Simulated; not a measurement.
# CsSnI3: optical spectrum from first principles

What colour and refractive index does CsSnI3 have at this level of theory? The cell comes from an older database entry, whose edges can differ from later determinations, mostly by under a per cent.

Main program and level: unnamed code; DFT, PBE, plane-wave PAW, default files, scalar-relativistic, independent-particle optical response without local fields.

The database entry behind the starting cell lists a temperature of 500 K, so it need not match the best structure at ambient conditions.

**1. Set-up**

Symmetry: Pm-3m, No. 221, cubic system. Conventional cell: a = 6.206 Å, b = 6.206 Å, c = 6.206 Å, α = 90.00°, β = 90.00°, γ = 90.00°. Nearest to Cs lie 12 I at 4.39 Å. Nearest to I lie 2 Sn at 3.10 Å and 4 Cs at 4.39 Å. Nearest to Sn lie 6 I at 3.10 Å. Farther neighbours and most contacts between anions are not listed.

**2. Ground state and bands**

The self-consistent density comes first; it also tells whether there is a gap, which decides the occupations and the need for a Drude term.

This step: DFT, PBE, plane-wave PAW, default files, scalar-relativistic, ground state.

Contents of input.yaml:

```yaml
crystal:
  lattice:
    - [6.2057, 0.0, 0.0]
    - [0.0, 6.2057, 0.0]
    - [0.0, 0.0, 6.2057]
  atoms:
    - { symbol: Cs, position: [0.0, 0.0, 0.0] }
    - { symbol: I, position: [0.5, 0.5, 0.0] }
    - { symbol: I, position: [0.5, 0.0, 0.5] }
    - { symbol: I, position: [0.0, 0.5, 0.5] }
    - { symbol: Sn, position: [0.5, 0.5, 0.5] }
kpoints:
  mp_grid: { grid: [4, 4, 4] }
  band_path:
    path:
      - [[0.0, 0.0, 0.0], [0.0, 0.5, 0.0], [0.5, 0.5, 0.0], [0.0, 0.0, 0.0], [0.5, 0.5, 0.5], [0.0, 0.5, 0.0]]
      - [[0.5, 0.5, 0.0], [0.5, 0.5, 0.5]]
    npoints: 10
scf:
  occupations: { method: fermi_dirac, width: 0.05 }
  n_extra_bands: 9
hamiltonian:
  xc: pbe
  pseudopotentials: { kind: paw }
output:
  forces: true
  stress: true
  populations: true
  write_bands: true
  write_density: true
  write_potential: true
  elf: true
  volumetric_format: npy
```

The run is started by

```console
> dft run input.yaml --threads 4 --pin off --max-ram 8192MiB --backend cpu --events-out ev --progress --plain --runs-dir out
```

Numbers of over 12 decimals in the logs are rounded to 6 here.

Log:

```text
scf.n_extra_bands = 9 over 37 filled bands (N_el = 74.0): the run solves 46 bands
Engine: dft, x86_64-unknown-linux-gnu
Pseudopotentials: kind: paw
Pseudopotential: Cs, paw, valence charge 9, recommended cutoff 420 eV (normal), Cs.paw
Pseudopotential: I, paw, valence charge 17, recommended cutoff 420 eV (normal), I.paw
Pseudopotential: Sn, paw, valence charge 14, recommended cutoff 420 eV (normal), Sn.paw
Functional definition: PBE
  parameter kappa = 0.804
  parameter beta = 0.066725
  exchange = pbe_x(kappa = kappa, mu = beta*pi^2/3)
  correlation = pbe_c(beta = beta)
Crystal: 5 atoms, lattice volume = 238.986 Å³
Basis set: ecut = 420 eV, 4697 PW (Γ), exchange–correlation on 90×90×90 points (8 copies of the dense FFT grid, shifted against one another)
Bands: 46, of which v1, the nominal top of the filled ones, is band 37 counted from 1 (36 counted from 0)
Symmetry: 48 space group operations
Space group: Pm-3m (ITA 221), of the structure as read, at distance tolerance 6.2e-5 Å
k-points: 10 of 64
Non-local potential: Cs, projectors of the file, l = 0: 3, l = 1: 2, l = 2: 2, l = 3: 2
Non-local potential: I, projectors of the file, l = 0: 2, l = 1: 2, l = 2: 2, l = 3: 2
Non-local potential: Sn, projectors of the file, l = 0: 2, l = 1: 2, l = 2: 2, l = 3: 2
PAW form: soft (Blöchl's): semilocal exchange-correlation on the pseudo side does not see the compensation charge
PAW one-centre angular grid: Cs, 194 points (default); XC on 64 Gauss nodes
PAW one-centre angular grid: I, 590 points (default); XC on 64 Gauss nodes
PAW one-centre angular grid: Sn, 590 points (default); XC on 64 Gauss nodes
Initial density: superposition of atomic densities (neutral atoms: chi_scale 0, normalization atom), corrected by the library's trained network
Initial wavefunctions: pseudopotential atomic-orbital guess
Functional: x = pbe(κ = 0.804, μ = 0.219515), c = pbe(β = 0.066725)
SCF iter   1: F=—  HF=-34238.400354 eV  |F-HF|=—  |Δ(HF+E_count)|=         —  Δρ=8.75e-4  dr2=1.82e-3  ethr=1.77e-3  ⟨swp⟩=10.7  Hψ=2248  notcnv=0  defer=5
preconditioner: auto → Resta (q_TF=auto, 2.244 Å⁻¹)  ε∞=2.9  [insulator: Δε(μ)=0.313 eV  Ē_g=9.838 eV  σ=0.050 eV  W_gap=0.90  n_scr=32 (ndim 8)  ℏωp=13.6 eV  f_vac=0.147  D(μ)=0.09/eV (n_scr^D=0)  ε∞_Penn≈2.9]
SCF iter   2: F=—  HF=-34238.399578 eV  |F-HF|=—  |Δ(HF+E_count)|=   7.75e-4  Δρ=5.97e-4  dr2=7.73e-4  ethr=2.46e-6  ⟨swp⟩=3.0  Hψ=1081  notcnv=0  defer=15
SCF iter   3: F=—  HF=-34238.399715 eV  |F-HF|=—  |Δ(HF+E_count)|=   1.37e-4  Δρ=2.66e-4  dr2=1.94e-4  ethr=1.04e-6  ⟨swp⟩=3.0  Hψ=833  notcnv=0  defer=15
SCF iter   4: F=—  HF=-34238.399845 eV  |F-HF|=—  |Δ(HF+E_count)|=   1.30e-4  Δρ=8.36e-5  dr2=2.30e-5  ethr=2.63e-7  ⟨swp⟩=2.1  Hψ=630  notcnv=0  defer=15
SCF iter   5: F=—  HF=-34238.399834 eV  |F-HF|=—  |Δ(HF+E_count)|=   1.15e-5  Δρ=2.64e-5  dr2=1.78e-6  ethr=3.11e-8  ⟨swp⟩=2.1  Hψ=580  notcnv=0  defer=15
SCF iter   6: F=—  HF=-34238.399834 eV  |F-HF|=—  |Δ(HF+E_count)|=   1.99e-7  Δρ=9.19e-6  dr2=2.02e-7  ethr=2.41e-9  ⟨swp⟩=2.1  Hψ=652  notcnv=0  defer=15
SCF iter   7: F=-34238.399834 eV  HF=-34238.399834 eV  |F-HF|=5.44e-9  |Δ(HF+E_count)|=   1.19e-7  Δρ=1.74e-6  dr2=5.19e-9  ethr=1.35e-10  ⟨swp⟩=16.9  Hψ=3748  notcnv=0
SCF 1 converged in 7 iterations: F = -34238.399834 eV  dr2 = 5.19e-9
  greatest PAW one-centre occupation: 0.999 electrons in one spin orbital (limit 2), on the I atom at site 1 (counted from 0), in its partial waves of l = 2
NSCF: frozen V_eff on 62 k-points
SCF converged after 7 iterations
Free energy (F): -34238.399834 eV
Harris-Foulkes:  -34238.399834 eV  (|F-HF|=5.44e-9)
Internal energy: -34238.398825 eV  (E = F + TS)
E sigma→0 (E₀):  -34238.399329 eV
Entropy (-TS):   -0.001009 eV (-0.202 meV/atom)
Fermi energy:    5.438303 eV
--- Per-component energies (eV) ---
  E_band       = -1423.413783
  E_kinetic    = 892.940361
  E_local      = -8816.889018  (includes V_loc(G=0)·N_el)
  E_nonlocal   = -274.911629
  E_hartree    = 4501.653861
  E_xc         = -941.789408
  E_vxc        = -608.546841  (∫ρ·V_xc dr)
  E_paw        = -23647.840364  (= ΣΔE_a)
  E_vpaw       = -1619.308530  (= ΣTr[D̂ρ^β])
  E_aug_tail   = -0.000046  (compensation charges beyond the density's cutoff)
  E_ewald      = -5951.562581
  E_smearing   = -0.001009  (= −TS)
  E_closure    = -0.000000  (closes the sum)
  Σ components = -34238.399834   (vs F -34238.399834, Δ=0.00e0)
--- Forces (eV/Å), atoms counted from 1 ---
  atom   1  Cs    -0.00000000    -0.00000000    -0.00000000
  atom   2  I      0.00000000    -0.00000000     0.00000000
  atom   3  I      0.00000000    -0.00000000     0.00000000
  atom   4  I      0.00000000    -0.00000000    -0.00000000
  atom   5  Sn     0.00000000     0.00000000     0.00000000
  max |Σ_I F_I| component: 2.61e-28 eV/Å
--- Stress (GPa, compression-positive) ---
        0.803173       0.000000       0.000000
        0.000000       0.803173       0.000000
        0.000000       0.000000       0.803173
  P = ⅓ Tr σ = 0.8032 GPa (8.032 kbar)
--- Band table (eV; the first three rows and the last of 10) ---
  k-point 0: bands = [... 33 lower, 2.9635, 3.1233, 3.1233, 3.1233, 7.4867, 8.4124, 8.4124, 8.7453, ... 5 higher]
  k-point 1: bands = [... 33 lower, 2.8798, 3.0479, 3.0479, 3.1259, 8.0706, 8.1855, 8.7623, 8.9022, ... 5 higher]
  k-point 2: bands = [... 33 lower, 2.8015, 3.0006, 3.0006, 3.7310, 6.3908, 9.0308, 9.2236, 9.5000, ... 5 higher]
  k-point 9: bands = [... 33 lower, 3.5637, 3.5637, 3.5637, 5.3144, 5.6214, 5.6214, 5.6214, 8.2985, ... 5 higher]
--- Löwdin populations: 5 sites ---
  site symbol       q [e]
     0     Cs      8.2576
     1      I     17.3089
     2      I     17.3089
     3      I     17.3089
     4     Sn     13.6617
  spilling = 0.002082 (of n_electrons = 74.000000)
```

It took 2.2 s on 4 threads of AMD EPYC 9R45, shared host; peak memory 0.84 GiB; 8.2 s of CPU time.

Numbers from this step:

- free energy: -34238.3998 eV
- Fermi energy: 5.438 eV
- gap by band count: 0.3070 eV
- electrons: 74
- symmetry operations: 48
- pressure: 0.8032 GPa
- volume: 239.0 Å³
- gap on the path: 0.3070 eV
- least direct gap on the path: 0.3070 eV

There is a gap, 0.31 eV on the path, so no carriers' term is needed. The cell is left with a pressure of 0.8 GPa, as it stands unrelaxed at this level.

The electronic bands at the labelled points (eV, zero at the Fermi level; v1 is the highest filled band, c1 the lowest empty one):

| point | v4 | v3 | v2 | v1 | c1 | c2 | c3 | c4 |
| --- | --- | --- | --- | --- | --- | --- | --- | --- |
| Γ | -2.48 | -2.31 | -2.31 | -2.31 | 2.05 | 2.97 | 2.97 | 3.31 |
| halfway | -2.56 | -2.39 | -2.39 | -2.31 | 2.63 | 2.75 | 3.32 | 3.46 |
| X | -2.64 | -2.44 | -2.44 | -1.71 | 0.95 | 3.59 | 3.79 | 4.06 |
| halfway | -2.61 | -2.50 | -2.17 | -1.53 | 0.81 | 2.49 | 3.89 | 3.89 |
| M | -2.79 | -2.67 | -1.89 | -0.91 | 0.63 | 0.63 | 3.84 | 4.07 |
| halfway | -2.53 | -2.47 | -2.24 | -2.19 | 2.50 | 2.68 | 3.08 | 3.60 |
| Γ | -2.48 | -2.31 | -2.31 | -2.31 | 2.05 | 2.97 | 2.97 | 3.31 |
| halfway | -2.34 | -2.20 | -2.20 | -2.20 | 2.35 | 2.35 | 2.60 | 3.26 |
| R | -1.88 | -1.88 | -1.88 | -0.12 | 0.18 | 0.18 | 0.18 | 2.86 |
| halfway | -2.31 | -2.21 | -2.10 | -1.44 | 0.64 | 2.22 | 2.44 | 3.49 |
| X | -2.64 | -2.44 | -2.44 | -1.71 | 0.95 | 3.59 | 3.79 | 4.06 |
| jump to M | -2.79 | -2.67 | -1.89 | -0.91 | 0.63 | 0.63 | 3.84 | 4.07 |
| halfway | -2.22 | -2.22 | -1.88 | -0.80 | 0.43 | 0.43 | 2.23 | 3.33 |
| R | -1.88 | -1.88 | -1.88 | -0.12 | 0.18 | 0.18 | 0.18 | 2.86 |

Valence density in the ac plane at fractional y = 0.500, with atoms of I and Sn within 0.2 Å of it. It is the smooth field of the valence electrons, not physical close to the nuclei.

Ten steps, logarithmic in the rise over the least value, from '_' (0 e/Å³) to '@' (17 e/Å³), each cell a mean:
```
________..::==##@@%%**--..________
__________..--==**++==::..________
__________..::------::..__________
____________....::::....__________
......______..........________....
----::..____..::----::..__....::--
**++--::....::==**++--::....::==**
@@##==::..::==##%%%%++--..::--++%%
@@%%==::..::==##@@%%**--..::--**@@
%%**--::....--**####==::....--==##
==--::......::--====::......::--==
::::..______....::::..______....::
....________..........__________..
____________..::::::::..__________
__________..::--====--::..________
________..::--**%%##++--..________
________..::==%%@@@@**--..________
```
Atoms in or near the plane, at fractional coordinates: I at (0.50, 0.00), I at (0.00, 0.50), Sn at (0.50, 0.50).

ELF in the ac plane at fractional y = 0.500, with atoms of I and Sn within 0.2 Å of it. It is the smooth field of the valence electrons, not physical close to the nuclei.

Values, 9 rows by 16 columns, each cell a mean:
```
0.02 0.01 0.07 0.38 0.71 0.73 0.60 0.38 0.34 0.49 0.67 0.76 0.58 0.19 0.03 0.01
0.39 0.26 0.09 0.07 0.26 0.51 0.61 0.61 0.61 0.61 0.58 0.40 0.14 0.06 0.16 0.34
0.76 0.73 0.59 0.26 0.10 0.16 0.27 0.33 0.34 0.31 0.22 0.11 0.14 0.43 0.69 0.75
0.44 0.56 0.66 0.58 0.28 0.29 0.33 0.22 0.18 0.28 0.33 0.26 0.41 0.66 0.62 0.49
0.32 0.36 0.60 0.62 0.35 0.32 0.26 0.03 0.01 0.12 0.34 0.30 0.49 0.64 0.52 0.24
0.58 0.64 0.69 0.52 0.23 0.26 0.33 0.29 0.27 0.32 0.31 0.22 0.34 0.65 0.67 0.60
0.74 0.67 0.44 0.15 0.08 0.18 0.32 0.39 0.41 0.37 0.26 0.11 0.09 0.28 0.58 0.72
0.22 0.12 0.04 0.12 0.41 0.64 0.66 0.61 0.59 0.63 0.67 0.56 0.25 0.05 0.07 0.18
0.01 0.01 0.10 0.47 0.76 0.73 0.56 0.30 0.35 0.41 0.66 0.78 0.66 0.26 0.03 0.01
```
Atoms in or near the plane, at fractional coordinates: I at (0.50, 0.00), I at (0.00, 0.50), Sn at (0.50, 0.50).

(Continued in part 2 of 2.)

[Logs are printed without paths, hosts, clocks, repeated set-up lines and the standing remarks that a program may print on its own settings, such as how far it seeks lower states.]

[Hosts, paths, dates, database ids (printed as entryN), source tags and the programs' standing remarks are cut or masked in the printed files.]
